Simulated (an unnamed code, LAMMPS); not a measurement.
# Hybrid functionals on glassy 75SrO-25TiO2 (mol %) (63 atoms)

What does exact exchange change in glassy 75SrO-25TiO2 (mol %) (63 atoms)?

Program: the unnamed code. Level of theory: Kohn-Sham DFT, PBE, PAW (set soft_2), plane waves. Results are calculated unless marked as measured.

Most raw output is cut from this account.

## Step 1: The starting structure

The cell holds 63 atoms: 21 Sr, 7 Ti and 35 O. Cell: a = 9.991 Å, b = 9.991 Å, c = 9.991 Å, α = 90.0°, β = 90.0°, γ = 90.0°. 63 atoms (21 Sr, 7 Ti, 35 O) placed at random at 4.92 g/cm³, melted at 4000 K for 10 ps at fixed volume with the Morse and Coulomb pair potential with partial charges (Pedone, Malavasi, Menziani, Cormack and Segre, J. Phys. Chem. B 110, 11780 (2006)). Quenched from 4000 K to 300 K at 25 K/ps and fixed volume, held 10 ps at zero pressure.

What the set-up can't give: The quench rate of 25 K/ps far exceeds what a furnace or splat quench reaches, so expect more defects and frozen-in strain than in a real sample. The network of bonds at the start is that of the classical potential that made the cell, and needn't be the one that DFT or experiment would give. Only the Γ point is sampled, in a cell whose shortest periodic width is 10 Å.

## Step 2: Making the structure

A classical potential supplies the starting structure, since it reaches far longer times than DFT.

This step: classical MD, Morse and Coulomb pair potential with partial charges (Pedone, Malavasi, Menziani, Cormack and Segre, J. Phys. Chem. B 110, 11780 (2006)) (LAMMPS 22 Jul 2025 - Update 4).

File in.lmp:

```
# melt-quench of Sr21Ti7O35
units metal
atom_style charge
boundary p p p
region box block 0 9.7401 0 9.7401 0 9.7401
create_box 3 box
mass 1 87.6200   # Sr
mass 2 47.8670   # Ti
mass 3 15.9990   # O
create_atoms 1 random 21 629582 NULL overlap 1.5 maxtry 2000
create_atoms 2 random 7 629589 NULL overlap 1.5 maxtry 2000
create_atoms 3 random 35 629596 NULL overlap 1.5 maxtry 2000
pair_style hybrid/overlay pedone 5.5 coul/long 8.0
pair_coeff * * coul/long
pair_coeff 1 3 pedone 0.019623 1.886000 3.328330 3   # Sr-O
pair_coeff 2 3 pedone 0.024235 2.254703 2.708943 1   # Ti-O
pair_coeff 3 3 pedone 0.042395 1.379316 3.618701 22   # O-O
set type 1 charge 1.2
set type 2 charge 2.4
set type 3 charge -1.2
kspace_style pppm 1.0e-4
neigh_modify delay 0 every 1 check yes
thermo_style custom step time temp pe press density
thermo_modify norm yes
timestep 0.002
thermo 100
min_style cg
minimize 1e-4 1e-4 200 2000
reset_timestep 0
velocity all create 4000 629583 mom yes dist gaussian
fix lim all nve/limit 0.05
fix lan all langevin 4000 4000 0.2 629584 zero yes
thermo 500
run 1000 post no
# [... 7 lines left out ...]
fix md all nvt temp 4000 300 0.2
run 74000 post no
unfix md
thermo 1666
fix md all npt temp 300 300 0.2 iso 0 0 2
run 5000 post no
unfix md
write_dump all custom glass.dump id type xs ys zs modify sort id
```

Launch:

```sh
> lmp -in in.lmp -log none -nocite
```

## Step 3: Plane-wave single point

The first run fixes the reference, at a cutoff of 420 eV.

File input.yaml:

```yaml
crystal:
  lattice:
    - [9.9912, 0.0, 0.0]
    - [0.0, 9.9912, 0.0]
    - [0.0, 0.0, 9.9912]
  atoms:
    - { symbol: Sr, position: [0.61089, 0.09024, 0.26683] }
    - { symbol: Sr, position: [0.86851, 0.80955, 0.70562] }
    - { symbol: Sr, position: [0.99085, 0.12279, 0.77768] }
    - { symbol: Sr, position: [0.98329, 0.23912, 0.47007] }
    - { symbol: Sr, position: [0.89212, 0.33455, 0.20204] }
    - { symbol: Sr, position: [0.55916, 0.76696, 0.54296] }
    - { symbol: Sr, position: [0.75329, 0.97242, 0.9863] }
    - { symbol: Sr, position: [0.90999, 0.42276, 0.90079] }
[... 51 atom lines left out ...]
    - { symbol: O, position: [0.9872, 0.56614, 0.11525] }
    - { symbol: O, position: [0.87578, 0.08441, 0.28896] }
    - { symbol: O, position: [0.09398, 0.63244, 0.82822] }
    - { symbol: O, position: [0.1313, 0.30988, 0.86157] }
kpoints:
  mp_grid: { grid: [1, 1, 1] }
hamiltonian:
  xc: pbe
scf:
  occupations: { method: fermi_dirac, width: 0.05 }
output:
  forces: true
  stress: true
  populations: true
  dos:
    method: { smearing: { sigma: 0.08 } }
    de: 0.1
    projected: { site_lists: { O: [O], Sr: [Sr], Ti: [Ti] } }
  eigenvalues: true
  write_density: true
  write_potential: true
  volumetric_format: npy
```

Launch:

```sh
> dft run input.yaml --threads 4 --pin off --max-ram 8192MiB --backend cpu --events-out ev --progress --plain --runs-dir out
```

Elapsed: 12 s, on 4 threads of Arm Neoverse V2, shared host; peak memory 1.2 GiB.

Numbers from this run:

```yaml
free_energy: -111869.9940 eV
free_energy_per_atom: -1775.7142 eV/atom
scf_cycles: 11
pressure: -0.4519 GPa
r_m_s_force_component: 0.7609 eV/Å
longest_force: 2.644 eV/Å
fermi_energy: 9.454 eV
spacing_of_highest_filled_and_lowest_empty_level: 2.803 eV
spilling_of_the_projection: 0.014
```

The r.m.s. force component of 0.76 eV/Å and the pressure of -0.45 GPa set the scale for the differences below.

## Step 4: Functional HSE06

HSE06 mixes in a quarter of exact exchange at short range, which counters self-interaction, at a higher cost.

This step: Kohn-Sham DFT, HSE06, PAW (set soft_2), plane waves (unnamed code).

Edit input.yaml of step 3 so:

```diff
@@ -10,3 +10,3 @@
 hamiltonian:
-  xc: pbe
+  xc: hse06
 scf:
@@ -22,4 +22 @@
   eigenvalues: true
-  write_density: true
-  write_potential: true
-  volumetric_format: npy
```

Elapsed: 2.7 min, on 4 threads; peak memory 2.7 GiB.

The program notes that the exchange threshold is loose for the stress and the SCF threshold is loose for the stress.

Forces differ from the reference by 145 meV/Å r.m.s., 19 % of their size; the pressure by -3.2 GPa and the gap by +1.4 eV. It took 2.7 min and 21 cycles; the reference's time can't be set against it, since the two runs asked for unlike analyses.

Read from the output:

```
free energy                                      : -111913.4921 eV
free energy per atom                             : -1776.4046 eV/atom
SCF cycles                                       : 21
pressure                                         : -3.697 GPa
r.m.s. force component                           : 0.6916 eV/Å
longest force                                    : 2.193 eV/Å
Fermi energy                                     : 9.179 eV
gap (highest filled to lowest empty level) : 4.187 eV
spilling of the projection                       : 0.01304
```

Length of the force by element and coordination:

```tsv
element	coordination	atoms	mean length of the force (eV/Å)	spread	least	most
O	all	35	1.13	0.487	0.228	2.19
O	3	1	1.15	0	1.15	1.15
O	4	8	1.35	0.408	0.776	2.05
O	5	16	1.14	0.521	0.443	2.19
O	6	8	1.00	0.436	0.228	1.57
O	7	2	0.605	0.144	0.461	0.750
Sr	all	21	1.03	0.449	0.131	1.94
Sr	5	3	0.783	0.0292	0.742	0.805
Sr	6	7	1.30	0.386	0.712	1.94
Sr	7	8	1.05	0.461	0.131	1.73
Sr	8	3	0.553	0.174	0.367	0.786
Ti	all	7	1.16	0.497	0.485	2.01
Ti	4	1	1.11	0	1.11	1.11
Ti	6	6	1.16	0.536	0.485	2.01
```

States in the cell by windows of 1 eV, zero at the Fermi level; the larger projections on atomic orbitals stand beside the total:

```tsv
from (eV)	to (eV)	total	O p	Ti d	Sr s
-14	-7	0.0	0.0	0.0	0.0
-7	-6	12.3	9.1	2.2	0.4
-6	-5	50.1	39.0	7.0	1.4
-5	-4	48.6	42.1	2.7	1.0
-4	-3	62.6	57.2	1.0	1.0
-3	-2	36.3	34.3	0.4	0.2
-2	1	0.0	0.0	0.0	0.0
1	2	0.3	0.0	0.0	0.2
2	3	19.2	1.7	10.5	2.5
3	4	42.4	4.3	19.2	3.9
4	5	41.8	3.4	8.6	4.8
```

The curve was stored every 0.10 eV, coarse against its broadening of 0.08 eV, so these counts are rough.

Between -26 and -14 eV lie 196 more states.

The stored curve holds about 406 of the 504 electrons; the rest, give or take the few that broadening carries across the Fermi level, lie in deeper levels below its range.

The levels nearest the highest filled one (over half full), pooled over k-points and spins:

```tsv
level less the highest filled one (eV)	occupation
-0.389	2
-0.296	2
-0.259	2
-0.124	2
-0.0698	2
0	2
4.19	0
4.40	0
4.69	0
4.72	0
4.81	0
4.85	0
```

## Step 5: Functional r2SCAN (500 eV)

The meta-GGA r2SCAN uses the kinetic energy density as well as the density and its gradient. Besides, the cutoff goes from 420 to 500 eV.

This step: Kohn-Sham DFT, r2SCAN, PAW (set soft_2), plane waves (unnamed code).

Edit input.yaml of step 4 so:

```diff
@@ -10,3 +10,3 @@
 hamiltonian:
-  xc: hse06
+  xc: r2scan
 scf:
```

The job ended after 31 s (4 threads; peak memory 2.5 GiB).

Forces differ from the reference by 61 meV/Å r.m.s., 8.0 % of their size; the pressure by -2.6 GPa and the gap by +0.45 eV. It took 31 s and 11 cycles; the reference's time can't be set against it, since the two runs asked for unlike analyses.

## Step 6: Functional LDA

LDA has no gradient correction and tends to overbind.

This step: Kohn-Sham DFT, LDA, PAW (set soft_2), plane waves (unnamed code).

Edit input.yaml of step 5 so:

```diff
@@ -10,3 +10,3 @@
 hamiltonian:
-  xc: r2scan
+  xc: lda
 scf:
```

Wall time 11 s (4 threads); peak memory 1.1 GiB; 40 s of CPU time.

Forces differ from the reference by 161 meV/Å r.m.s., 21 % of their size; the pressure by -7.7 GPa and the gap by -0.17 eV.

## Step 7: Functional PBE0

PBE0 mixes in a quarter of exact exchange at all ranges.

This step: Kohn-Sham DFT, PBE0, PAW (set soft_2), plane waves (unnamed code).

Edit input.yaml of step 6 so:

```diff
@@ -10,3 +10,3 @@
 hamiltonian:
-  xc: lda
+  xc: pbe0
 scf:
```

Elapsed: 2.7 min, on 4 threads; peak memory 2.7 GiB.

Forces differ from the reference by 146 meV/Å r.m.s., 19 % of their size; the pressure by -3.3 GPa and the gap by +2.1 eV. It took 2.7 min and 21 cycles; the reference's time can't be set against it, since the two runs asked for unlike analyses.

## Step 8: Functional PBEsol

PBEsol restores the gradient expansion of exchange for slowly varying densities and usually gives shorter bonds in solids than PBE.

This step: Kohn-Sham DFT, PBEsol, PAW (set soft_2), plane waves (unnamed code).

Edit input.yaml of step 7 so:

```diff
@@ -10,3 +10,3 @@
 hamiltonian:
-  xc: pbe0
+  xc: pbesol
 scf:
```

It took 12 s on 4 threads; peak memory 1.2 GiB.

Forces differ from the reference by 82 meV/Å r.m.s., 11 % of their size; the pressure by -4.1 GPa and the gap by -0.097 eV.

## Step 9: Functional B3LYP

B3LYP mixes in a fifth of exact exchange at all ranges, with LYP correlation.

This step: Kohn-Sham DFT, B3LYP, PAW (set soft_2), plane waves (unnamed code).

Edit input.yaml of step 8 so:

```diff
@@ -10,3 +10,3 @@
 hamiltonian:
-  xc: pbesol
+  xc: b3lyp
 scf:
```

Wall time 2.4 min (4 threads); peak memory 2.5 GiB; 9.1 min of CPU time.

Forces differ from the reference by 85 meV/Å r.m.s., 11 % of their size; the pressure by -0.29 GPa and the gap by +1.8 eV. It took 2.4 min and 21 cycles; the reference's time can't be set against it, since the two runs asked for unlike analyses.

## Step 10: All settings compared

Differences are against the plane-wave reference (Kohn-Sham DFT, PBE, PAW (set soft_2), plane waves), whose r.m.s. force component is 0.761 eV/Å. Times are for 4 threads of Arm Neoverse V2, shared host. The reference's time includes grids, which some other runs skip.

```tsv
run	Δ force, r.m.s. (meV/Å)	share of r.m.s. force (%)	Δ pressure (GPa)	Δ gap (eV)	cycles	time	host memory (GiB)
reference	-	-	-	-	11	12 s	1.2
functional HSE06	145	19.1	-3.25	1.38	21	2.7 min	2.7
functional r2SCAN (500 eV)	61.0	8.02	-2.60	0.448	11	31 s	2.5
functional LDA	161	21.2	-7.72	-0.172	11	11 s	1.1
functional PBE0	146	19.2	-3.32	2.13	21	2.7 min	2.7
functional PBEsol	82.3	10.8	-4.10	-0.0969	12	12 s	1.2
functional B3LYP	84.9	11.2	-0.289	1.78	21	2.4 min	2.5
```

## Step 11: What the reference run shows

The comparisons rest on this run, so its electronic structure is set out here.

Length of the force by element:

```tsv
element	coordination	atoms	mean length of the force (eV/Å)	spread	least	most
O	all	35	1.32	0.642	0.197	2.64
Sr	all	21	0.988	0.440	0.203	1.89
Ti	all	7	1.03	0.506	0.265	1.84
```

States in the cell by windows of 1 eV, zero at the Fermi level; the larger projections on atomic orbitals stand beside the total:

```tsv
from (eV)	to (eV)	total	O p	Ti d	O s	Sr p
-18	-17	61.3	0.6	0.9	17.8	40.5
-17	-16	69.0	0.6	0.6	15.6	51.4
-16	-15	22.4	0.1	0.1	9.8	12.0
-15	-6	0.0	0.0	0.0	0.0	0.0
-6	-5	10.5	7.6	2.0	0.1	0.1
-5	-4	54.6	41.6	8.3	0.4	0.4
-4	-3	56.3	48.6	2.9	0.3	0.5
-3	-2	67.3	61.8	1.1	0.2	0.6
-2	-1	21.3	20.1	0.3	0.0	0.1
-1	1	0.0	0.0	0.0	0.0	0.0
1	2	15.8	1.7	9.0	0.4	0.0
2	3	40.3	5.0	20.1	0.4	0.1
3	4	40.4	3.5	7.6	0.9	0.1
```

The curve was stored every 0.100 eV, coarse against its broadening of 0.08 eV, so these counts are rough.

Between -26 and -18 eV lie 43 more states.

The stored curve holds about 406 of the 504 electrons; the rest, give or take the few that broadening carries across the Fermi level, lie in deeper levels below its range.

The levels nearest the highest filled one (over half full), pooled over k-points and spins:

```tsv
level less the highest filled one (eV)	occupation
-0.367	2
-0.283	2
-0.252	2
-0.130	2
-0.0724	2
0	2
2.80	0
2.89	0
3.13	0
3.17	0
3.25	0
3.26	0
```

Valence density in the bc plane at fractional x = 0.892, with atoms of Sr and Ti and O within 0.2 Å of it. It is the smooth field of the valence electrons, not physical close to the nuclei.

Ten steps, logarithmic in the rise over the least value, from '_' (0.0 e/Å³) to '@' (9.2 e/Å³), each cell a mean:
```
..__..::==++++--::--++****++--....::==++++==::..::::::..
..__..::--====--::==**######==::..::==++==--::::----::::
____....::::::..::==**######++::..::------::..::----::..
__..::::::....__..--++******--..____..........::::::::..
__..--==--::..____..--====--..__________..--====--::..__
__..--==--::......::::::..____________..--++****++--..__
....::::::......--==--::..____________::++**####**==..__
::::::....__..::--====--......::--::..::==**####**==::::
++++==::______..--==--::....--====--::..--++****==----==
%%%%**--..____..::::::......--======::....::----::::==**
%%%%**--....::::............::----::..::------::..::==##
****==::..--====::....::------::....::--******==::::--++
==--::....--====--::::==**##++--....::++##%%%%++==++**++
++::......--====--::--**%%@@##==::..::==##%%##++**%%@@%%
**------::..::::....--++##%%**==::....--==++==--**@@@@@@
++**##**==::........::--==++==::....::::::::::::==##%%##
++##@@%%++::..::--====--::::......::--::::......::--====
==##%%##++::::==******++::..____..::--::::..::::::....::
::==++++--::--++##**##**==..__......::..::--++**++--....
..::::::....--++##**##**--....::::......::++##%%##++::..
____________..==******==::..::----::....::++##%%##++::__
____________..::------::....::----::....::==++**++--..__
______....::::........____....::::::::--====----::....__
______..--====--....::----::......::--==++++--..........
```
Columns run along b (10.0 Å), rows up along c (10.0 Å). Atoms in or near the plane, at fractional coordinates: Sr at (0.33, 0.20), Sr at (0.42, 0.90), Ti at (0.93, 0.40), O at (0.46, 0.42), O at (0.83, 0.16), O at (0.08, 0.29).

[end of part 1 of 2]

[Logs are printed without paths, hosts, clocks, repeated set-up lines and the standing remarks that a program may print on its own settings, such as how far it seeks lower states.]

[Hosts, paths, dates, database ids (printed as entryN), source tags and the programs' standing remarks are cut or masked in the printed files.]
